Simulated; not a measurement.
# ThTi2O6 (C2/m) (108 atoms): geometry optimisation, part 2 of 2

Wanted: the relaxed structure of ThTi2O6 (C2/m) (108 atoms) and its electronic structure.

Kohn-Sham DFT, PBE, norm-conserving pseudopotentials, plane waves.

The cell: 12 Th, 24 Ti and 72 O. The Brillouin zone is sampled at Γ only, in a cell whose shortest periodic width is 9 Å. The levels lack spin–orbit coupling.

So far. Step 3 (Relaxation): The relaxation changed the energy by -39.7 meV/atom, and atoms moved by 0.088 Å r.m.s., 0.19 Å at most.

**5. Single point at the relaxed geometry**

One more single point at the end of the walk gives the fuller output and checks the residual forces.

File input.yaml:

```yaml
crystal:
  lattice:
    - [9.822, 0.0, 0.0]
    - [0.0, 11.472, 0.0]
    - [-6.78784, 0.0, 12.32665]
  atoms:
    - { symbol: Th, position: [0.99989, 0.00012, 8.0e-05] }
    - { symbol: Th, position: [0.50009, 0.16631, 0.9999] }
    - { symbol: Ti, position: [0.82306, 0.99968, 0.19633] }
    - { symbol: Ti, position: [0.17719, 2.0e-05, 0.30391] }
    - { symbol: Ti, position: [0.32262, 0.16672, 0.19607] }
    - { symbol: Ti, position: [0.67673, 0.16645, 0.30352] }
    - { symbol: O, position: [0.77937, 0.16637, 0.20184] }
    - { symbol: O, position: [0.22077, 0.16669, 0.29827] }
    - { symbol: O, position: [0.27874, 3.0e-05, 0.20145] }
    - { symbol: O, position: [0.72083, 0.99973, 0.29838] }
    - { symbol: O, position: [0.9771, 0.99996, 0.15601] }
    - { symbol: O, position: [0.02315, 0.99977, 0.34432] }
    - { symbol: O, position: [0.47672, 0.16641, 0.15563] }
    - { symbol: O, position: [0.52264, 0.16664, 0.34387] }
    - { symbol: O, position: [0.65586, 0.99969, 0.05404] }
    - { symbol: O, position: [0.34477, 0.00014, 0.44599] }
    - { symbol: O, position: [0.15534, 0.16679, 0.05386] }
    - { symbol: O, position: [0.84373, 0.16656, 0.44589] }
    - { symbol: Th, position: [0.99887, 0.99966, 0.49966] }
    - { symbol: Th, position: [0.50042, 0.16679, 0.50001] }
    - { symbol: Ti, position: [0.8231, 0.99996, 0.69639] }
    - { symbol: Ti, position: [0.17718, 0.99974, 0.80388] }
    - { symbol: Ti, position: [0.32264, 0.16626, 0.69601] }
    - { symbol: Ti, position: [0.67681, 0.16673, 0.80358] }
    - { symbol: O, position: [0.77927, 0.16671, 0.70175] }
    - { symbol: O, position: [0.22087, 0.16643, 0.79845] }
    - { symbol: O, position: [0.2793, 0.99978, 0.70186] }
    - { symbol: O, position: [0.72037, 3.0e-05, 0.79799] }
    - { symbol: O, position: [0.97719, 0.99974, 0.65602] }
    - { symbol: O, position: [0.02311, 1.0e-05, 0.84431] }
    - { symbol: O, position: [0.47664, 0.16645, 0.65559] }
    - { symbol: O, position: [0.52276, 0.16665, 0.84393] }
    - { symbol: O, position: [0.65605, 7.0e-05, 0.55405] }
    - { symbol: O, position: [0.34462, 0.99958, 0.94604] }
    - { symbol: O, position: [0.15503, 0.16618, 0.55391] }
    - { symbol: O, position: [0.84404, 0.16671, 0.94584] }
    - { symbol: Th, position: [0.99965, 0.33345, 0.0] }
    - { symbol: Th, position: [0.50028, 0.49964, 0.99993] }
    - { symbol: Ti, position: [0.82303, 0.33305, 0.19635] }
    - { symbol: Ti, position: [0.17718, 0.33334, 0.30389] }
    - { symbol: Ti, position: [0.32266, 0.50011, 0.19605] }
    - { symbol: Ti, position: [0.67686, 0.49975, 0.30358] }
    - { symbol: O, position: [0.77936, 0.49976, 0.20177] }
    - { symbol: O, position: [0.22098, 0.50002, 0.29848] }
    - { symbol: O, position: [0.27888, 0.33336, 0.20154] }
    - { symbol: O, position: [0.72037, 0.3331, 0.29799] }
    - { symbol: O, position: [0.97709, 0.33339, 0.15601] }
    - { symbol: O, position: [0.02312, 0.33307, 0.34432] }
    - { symbol: O, position: [0.47666, 0.50005, 0.15559] }
    - { symbol: O, position: [0.52286, 0.49982, 0.34398] }
    - { symbol: O, position: [0.65584, 0.33295, 0.05405] }
    - { symbol: O, position: [0.34462, 0.33331, 0.44605] }
    - { symbol: O, position: [0.1551, 0.5002, 0.05395] }
    - { symbol: O, position: [0.84413, 0.49974, 0.44582] }
    - { symbol: Th, position: [0.99984, 0.33298, 0.50008] }
    - { symbol: Th, position: [0.5001, 0.50012, 0.4999] }
    - { symbol: Ti, position: [0.82303, 0.33334, 0.69637] }
    - { symbol: Ti, position: [0.17715, 0.33308, 0.80387] }
    - { symbol: Ti, position: [0.32263, 0.49969, 0.69603] }
    - { symbol: Ti, position: [0.67675, 0.50006, 0.80353] }
    - { symbol: O, position: [0.77927, 0.50005, 0.70184] }
    - { symbol: O, position: [0.22084, 0.49976, 0.79826] }
    - { symbol: O, position: [0.27879, 0.33306, 0.70145] }
    - { symbol: O, position: [0.72048, 0.33335, 0.7981] }
    - { symbol: O, position: [0.97708, 0.33321, 0.656] }
    - { symbol: O, position: [0.02311, 0.33346, 0.84431] }
    - { symbol: O, position: [0.47673, 0.49996, 0.65562] }
    - { symbol: O, position: [0.52258, 0.49993, 0.84384] }
    - { symbol: O, position: [0.65589, 0.33348, 0.55407] }
    - { symbol: O, position: [0.34459, 0.33307, 0.94602] }
    - { symbol: O, position: [0.15535, 0.49964, 0.5538] }
    - { symbol: O, position: [0.84377, 0.49995, 0.9459] }
    - { symbol: Th, position: [0.99912, 0.66677, 0.99974] }
    - { symbol: Th, position: [0.5003, 0.83294, 0.99998] }
    - { symbol: Ti, position: [0.82313, 0.66641, 0.19632] }
    - { symbol: Ti, position: [0.17724, 0.66671, 0.30392] }
    - { symbol: Ti, position: [0.32262, 0.83335, 0.19605] }
    - { symbol: Ti, position: [0.67666, 0.83297, 0.30354] }
    [... 24 atom lines left out ...]
    - { symbol: O, position: [0.47666, 0.83322, 0.65563] }
    - { symbol: O, position: [0.52267, 0.83312, 0.84392] }
    - { symbol: O, position: [0.6558, 0.66672, 0.55409] }
    - { symbol: O, position: [0.34473, 0.6663, 0.94595] }
    - { symbol: O, position: [0.15509, 0.8333, 0.55386] }
    - { symbol: O, position: [0.8439, 0.83358, 0.94587] }
kpoints:
  mp_grid: { grid: [1, 1, 1] }
hamiltonian:
  xc: pbe
  pseudopotentials: { kind: nc, accuracy: standard }
scf:
  occupations: { method: fixed }
output:
  forces: true
  stress: true
  populations: intrinsic
  dos:
    method: { smearing: { sigma: 0.08 } }
    de: 0.1
    projected: { site_lists: { O: [O], Th: [Th], Ti: [Ti] } }
  eigenvalues: true
  write_density: true
  write_potential: true
  volumetric_format: npy
```

Started as:

```bash
$ dft run input.yaml --threads 4 --pin off --max-ram 15872MiB --backend cpu --events-out ev --progress --plain --runs-dir out
```

Numbers of over 12 decimals in the logs are rounded to 6 here.

The program printed:

```text
Th: projections on atomic orbitals take those of the free atom [Xe 4f14] 5d10 5f0 6s2 6p6 6d2 7s2, of charge +0.00 (hamiltonian.pseudopotentials.projection_atoms)
[...]
Crystal: 108 atoms, lattice volume = 1388.942 Å³
Basis set: ecut = 1142.878222 eV, 121763 PW (Γ), exchange–correlation on 240×256×320 points (8 copies of the dense FFT grid, shifted against one another)
Bands: 600, of which v1, the nominal top of the filled ones, is band 492 counted from 1 (491 counted from 0)
Symmetry: 1 space group operations
[...]
k-points: 1
[...]
SCF iter   1: F=—  HF=-128067.038029 eV  |F-HF|=—  |Δ(HF+E_count)|=         —  Δρ=9.80e-2  dr2=2.78e2  ethr=3.10e-3  ⟨swp⟩=5.0  Hψ=2228  notcnv=0  defer=80
[...]
SCF iter  14: F=-128012.371766 eV  HF=-128012.371766 eV  |F-HF|=3.49e-10  |Δ(HF+E_count)|=   2.56e-8  Δρ=1.03e-6  dr2=1.54e-8  ethr=1.02e-11  ⟨swp⟩=62.0  Hψ=10824  notcnv=0
SCF 1 converged in 14 iterations: F = -128012.371766 eV  dr2 = 1.54e-8
SCF converged after 14 iterations
Free energy (F): -128012.371766 eV
[...]
Internal energy: -128012.371766 eV  (E = F + TS)
E sigma→0 (E₀):  -128012.371766 eV
Fermi energy:    9.294931 eV
[...]
--- Forces (eV/Å), atoms counted from 1 ---
  atom   1  Th     0.00083856    -0.00426773     0.00022766
  atom   2  Th    -0.00335309     0.00356183     0.00441371
  atom   3  Ti    -0.01656562     0.00816499    -0.01273350
  atom   4  Ti     0.00953065     0.00183576     0.00672450
  atom   5  Ti    -0.00512270     0.00160038    -0.00839485
  atom   6  Ti     0.01455588     0.00403676     0.01129733
  atom   7  O      0.00191377    -0.00208210     0.00056059
  atom   8  O     -0.00930923     0.00018279    -0.00690393
  atom   9  O      0.01288372    -0.00266055     0.00613548
  atom  10  O     -0.00501588    -0.00273272    -0.00112718
  atom  11  O     -0.00597186    -0.00087080    -0.01464384
  atom  12  O      0.00716899    -0.00073678     0.00468470
  atom  13  O     -0.00334774    -0.00068227    -0.00630021
  atom  14  O      0.00460444    -0.00123924     0.01306908
[...]
atom 107  O     -0.00420287     0.00125377    -0.01377060
  atom 108  O      0.00357671    -0.00186933     0.02264487
  max |Σ_I F_I| component: 2.81e-5 eV/Å
--- Stress (GPa, compression-positive) ---
        3.292816       0.000741      -0.177457
        0.000741       2.407308      -0.000352
       -0.177457      -0.000352       2.700655
  P = ⅓ Tr σ = 2.8003 GPa (28.003 kbar)
--- Band table (eV) ---
[...]
--- intrinsic populations: 108 sites ---
  site symbol       q [e]
     0     Th     20.8489
     1     Th     20.8488
     2     Ti     10.6351
[...]
107      O      6.5734
  spilling = 0.000000 (of n_electrons = 984.000000)
```

The job ended after 4.2 min (4 threads of Arm Neoverse V2, shared host; peak memory 7.8 GiB).

Read from the output:

```
free energy                                      : -128012.3718 eV
free energy per atom                             : -1185.2997 eV/atom
SCF cycles                                       : 14
pressure                                         : 2.8 GPa
r.m.s. force component                           : 0.00891 eV/Å
longest force                                    : 0.02772 eV/Å
Fermi energy                                     : 9.295 eV
gap (highest filled to lowest empty level) : 3.108 eV
```

Intrinsic-atomic-orbital charges by element and coordination:

```tsv
element	coordination	atoms	mean charge (e)	spread	least	most
O	all	72	-0.647	0.0656	-0.733	-0.573
O	3	48	-0.604	0.0305	-0.635	-0.573
O	4	24	-0.733	1.0e-4	-0.733	-0.733
Th	all	12	1.15	1.0e-4	1.15	1.15
Ti	all	24	1.37	1.0e-4	1.36	1.37
```

Density of states as counts of states in windows of 1 eV (from the Fermi level), total and the larger projections:

```tsv
from (eV)	to (eV)	total	O p	Ti d	Th p
-14	-13	29.4	1.9	0.4	20.5
-13	-12	34.6	1.7	0.6	21.2
-12	-5	0.0	0.0	0.0	0.0
-5	-4	19.9	14.2	3.8	0.0
-4	-3	105.0	74.7	18.8	0.5
-3	-2	88.5	66.1	12.6	1.4
-2	-1	103.3	85.4	8.4	1.0
-1	0	111.8	99.6	3.9	1.9
0	1	3.5	3.1	0.0	0.1
1	3	0.0	0.0	0.0	0.0
3	4	73.4	7.3	61.6	0.0
4	5	70.6	11.8	53.0	0.1
```

The curve was stored every 0.100 eV, coarse against its broadening of 0.08 eV, so these counts are rough.

With fixed occupations the program's Fermi level is the highest filled level; weight inside the gap is the broadening of levels at its edges.

Between -26 and -14 eV lie 152 more states.

The stored curve holds about 648 of the 984 electrons; the rest, give or take the few that broadening carries across the Fermi level, lie in deeper levels below its range.

The levels nearest the highest filled one (over half full), pooled over k-points and spins:

```tsv
level less the highest filled one (eV)	occupation
-0.132	2
-0.132	2
-0.0903	2
-0.0616	2
-0.0611	2
0	2
3.11	0
3.19	0
3.31	0
3.35	0
3.41	0
3.44	0
```

Electrostatic potential energy in the ac plane at fractional y = 0.000, with atoms of Th and Ti and O within 0.2 Å of it. With pseudopotentials it is smooth inside the atoms' cores, unlike the true potential.

Ten even steps from '0' (-108 eV) to '9' (16 eV), each cell a mean:
```
3479999996579999999999998513
7899999973589999999999998766
8789998888999999999999999998
3378744789999999999988999997
6885002799999999999535899997
9985357999999999998668987899
9998898647999999999998412689
5899997458999999999984004885
6999999999999999999987678854
8888999999999999998789999988
4357899999999999963589999986
8147999999999999977999999743
4379999996579999999999998513
7899999973589999999999998755
8789998888999999999999999999
3378644789999999999988999997
6885002799999999999635899997
9985357999999999998668987899
9998898647999999999998412689
5899997458999999999984004885
6999999999999999999987678854
9888999999999999998789999988
3357899999999999962489999986
7137999999999999977999999743
```
Columns run along a (9.8 Å; values clipped at the 3rd and 97th percentile), rows up along c (14.1 Å). Atoms in or near the plane, at fractional coordinates: Th at (0.00, 0.00), Ti at (0.82, 0.20), Ti at (0.18, 0.30), O at (0.28, 0.20), O at (0.72, 0.30), O at (0.98, 0.16), O at (0.02, 0.34), O at (0.66, 0.05), O at (0.34, 0.45), Th at (0.00, 0.50), Ti at (0.82, 0.70), Ti at (0.18, 0.80), O at (0.28, 0.70), O at (0.72, 0.80) and more.

Valence density in the ac plane at fractional y = 0.000, with atoms of Th and Ti and O within 0.2 Å of it. It is the smooth field of the valence electrons, not physical close to the nuclei.

Values in e/Å³, 13 rows by 16 columns, each cell a mean:
```
3.7 0.7 0.1 0.1 1.2 4.3 2.8 0.3 0.1 0.2 0.1 0.0 0.0 0.2 1.5 5.2
3.2 2.2 0.6 1.4 1.2 1.1 0.2 0.0 0.0 0.0 0.1 0.3 0.6 0.3 0.2 0.9
2.6 1.5 6.0 5.7 0.9 0.2 0.1 0.0 0.0 0.1 1.3 4.5 2.8 0.4 0.4 1.7
1.2 0.7 1.0 1.2 3.6 2.6 0.3 0.0 0.0 0.1 0.5 0.8 2.6 5.1 2.6 0.8
2.9 0.3 0.2 1.1 1.8 0.4 0.0 0.0 0.0 0.1 0.2 0.7 3.1 2.8 1.5 4.4
3.1 1.7 0.3 0.1 0.0 0.0 0.1 0.1 0.1 1.1 3.9 2.8 0.3 0.1 0.4 1.3
5.7 2.5 0.2 0.0 0.3 1.9 2.0 0.3 0.2 0.9 1.4 0.3 0.0 0.1 1.4 6.8
1.4 0.8 0.2 0.2 1.6 3.5 1.4 0.1 0.0 0.0 0.0 0.0 0.1 0.2 0.7 1.7
4.7 2.3 3.0 4.7 1.2 0.2 0.1 0.0 0.0 0.0 0.4 2.3 2.3 0.4 0.2 2.0
0.6 1.1 4.2 2.7 1.4 1.2 0.2 0.0 0.0 0.1 1.3 3.1 1.6 2.0 1.3 0.6
3.1 0.5 0.2 1.7 4.2 1.9 0.1 0.0 0.0 0.1 0.1 0.4 4.8 5.8 2.3 2.8
1.2 0.4 0.2 0.3 0.2 0.0 0.0 0.0 0.0 0.2 1.6 1.8 0.8 0.3 1.0 2.7
5.3 3.4 0.3 0.0 0.0 0.2 0.4 0.2 0.2 1.6 3.9 1.7 0.1 0.1 0.5 3.8
```
Columns run along a (9.8 Å), rows up along c (14.1 Å). Atoms in or near the plane, at fractional coordinates: Th at (0.00, 0.00), Ti at (0.82, 0.20), Ti at (0.18, 0.30), O at (0.28, 0.20), O at (0.72, 0.30), O at (0.98, 0.16), O at (0.02, 0.34), O at (0.66, 0.05), O at (0.34, 0.45), Th at (0.00, 0.50), Ti at (0.82, 0.70), Ti at (0.18, 0.80), O at (0.28, 0.70), O at (0.72, 0.80) and more.

Mean intrinsic-atomic-orbital charges: O -0.65, Th +1.15, Ti +1.37 e. The largest share in the top eV of filled states is O p (90 % of the projected weight), and in the lowest eV of empty states Ti d (83 % of the projected weight).

A closer look about Th92, one of the 12 Th atoms: 13 atoms, nearest first, numbered in the order of the input, with positions taken from that point.

```tsv
atom	x	y	z	distance (Å)	bonds	intrinsic-atomic-orbital charge (e)
Th92	0.00	0.00	0.00	0.00	8	1.15
O86	1.28	0.00	-1.92	2.31	3	-0.63
O103	-1.29	0.00	1.92	2.31	3	-0.63
O16	-1.16	1.91	-0.67	2.33	3	-0.57
O88	-1.16	-1.91	-0.66	2.33	3	-0.57
O33	1.16	1.91	0.67	2.33	3	-0.57
O105	1.16	-1.91	0.67	2.33	3	-0.57
O80	-1.37	0.00	-2.48	2.84	4	-0.73
O97	1.37	0.00	2.49	2.84	4	-0.73
Ti4	-1.84	1.91	-2.42	3.59	6	1.37
Ti21	1.84	1.91	2.42	3.59	6	1.36
Ti76	-1.84	-1.91	-2.42	3.59	6	1.37
Ti93	1.84	-1.91	2.42	3.59	6	1.36
```

The column of bonds counts only the pairs O-Ti within 2.64 Å, O-Th within 3.18 Å; other neighbours, such as metal atoms beside each other in a compound, aren't counted, and periodic images can show an atom twice.

**6. Results**

```json
{
 "energy change in the relaxation": "-39.69 meV/atom",
 "r.m.s. displacement": "0.088 Å",
 "largest displacement": "0.188 Å",
 "free energy per atom": "-1185.2997 eV/atom",
 "density": "6.08 g/cm³",
 "pressure": "2.8 GPa",
 "r.m.s. force component": "0.00891 eV/Å",
 "gap (highest filled to lowest empty level)": "3.108 eV",
 "wall time of the 3 DFT runs": "13 min"
}
```

**Reading.** Relaxation lowers the energy by 39.7 meV/atom and moves atoms by 0.088 Å r.m.s.; the r.m.s. force component goes from 0.77 to 0.0089 eV/Å. By the final cutoffs no bond was broken or made. First to last step the energy falls by 4.286 eV; the largest move, 0.19 Å, is that of O64. The O-Th bonds change most in mean length: from 2.506 Å (spread 0.264) to 2.455 Å (spread 0.223). With the cutoffs above, 67 % of O atoms have 3, all Th atoms have 8 and all Ti atoms have 6 bonded neighbours. The highest filled and lowest empty levels differ by 3.11 eV at Γ alone; the mesh holds the band edges only if they fold onto it, so the gap at this level can be narrower or closed.

What to keep in mind: The pressure of 2.8 GPa says that the cell would expand at this level of theory.

[Logs are printed without paths, hosts, clocks, repeated set-up lines and the standing remarks that a program may print on its own settings, such as how far it seeks lower states.]

[Hosts, paths, dates, database ids (printed as entryN), source tags and the programs' standing remarks are cut or masked in the printed files.]
